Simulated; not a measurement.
# Al2O3 (Corundum, R-3c): heat capacity C_V against temperature, fitted and tested on a withheld row

System: Al2O3 (Corundum, R-3c), 4 Al and 6 O in the cell. Cell as run: a = 5.180, b = 5.180, c = 5.180 Å, angles 55.3, 55.3, 55.3°, 10 atoms. From the study “Al2O3 (Corundum, R-3c): from the cell to its phonons”.

Method: DFT PBE, scalar-relativistic, plane waves, PAW; PAW set soft_1. Settings shared by all rows: cutoff 420 eV, 6×6×6 k-mesh, 2×2×2 q-mesh, fixed occupations, PAW set soft 1. The program's warnings: phonon interpolation lacks quadrupole term. Without the field, the optical modes at Γ span 285 to 719 cm⁻¹. With the macroscopic field of the longitudinal modes the top of the zone-centre spectrum lies at 863 cm⁻¹, against 719 cm⁻¹ without it. These are harmonic frequencies at zero temperature: anharmonic shifts, linewidths and thermal expansion are left out.

Harmonic thermodynamic functions per atom, from the density of states. Interpolated from a 2×2×2 q mesh.

Results; the value marked ? is withheld:

```csv
temperature (K),heat capacity C_V (J/mol-atom/K)
0,0.00
50,0.37
100,2.98
200,10.96
300,16.40
400,19.43
500,21.16
600,22.21
700,22.88
800,23.34
900,?
1000,23.90
```

Q: What heat capacity C_V should the row at temperature = 900 K hold? Fit a suitable law to the other rows.

**Law.** At high temperature the harmonic heat capacity approaches 3R as C_V = 3R (1 − Θ²/20T²), a straight line in 1/T², with Θ the second-moment Debye temperature. Only rows above 0.85 × 3R are used. In symbols, C_V = c0 + c1 (10⁴/T²), with heat capacity C_V in J/mol-atom/K.

**Fit.** Least squares on 4 rows: the means are 0.0184528 for 10⁴/T² and 23.0825 for the value; the sums about the means are Sxx = 1.7023e-4 and Sxy = -0.0161705. So c1 = Sxy/Sxx = -94.9929 and c0 = 23.0825 − c1 × 0.0184528 = 24.8354.

```csv
temperature (K),10⁴/T²,computed,fit,computed − fit
600,0.027778,22.21,22.197,0.013
700,0.020408,22.88,22.897,-0.017
800,0.015625,23.34,23.351,-0.011
1000,0.01,23.90,23.885,0.015
```

The intercept, 24.84, stands against 3R = 24.94 J/(mol K). From the slope, Θ = √(−20 × 10⁴ c1 / c0) = 875 K. The 1/T⁴ term that the line leaves out flattens the slope, so this Θ is somewhat low.

**Prediction.** At temperature = 900 K, 10⁴/T² = 0.012346, so the law predicts 23.663 J/mol-atom/K. The computed value is 23.66 J/mol-atom/K, within one unit of its last digit of the prediction. The row lies between fitted rows, so this is an interpolation. The miss is of the size of the rounding of the printed values.

Run time: 3.2 min on 4 threads of Arm Neoverse V1, shared host (DFPT phonons, PBE, Al2O3, 10 atoms, k-mesh 6×6×6, cutoff 420 eV, q-mesh 2×2×2).

[Logs are printed without paths, hosts, clocks, repeated set-up lines and the standing remarks that a program may print on its own settings, such as how far it seeks lower states.]

[Hosts, paths, dates, database ids (printed as entryN), source tags and the programs' standing remarks are cut or masked in the printed files.]
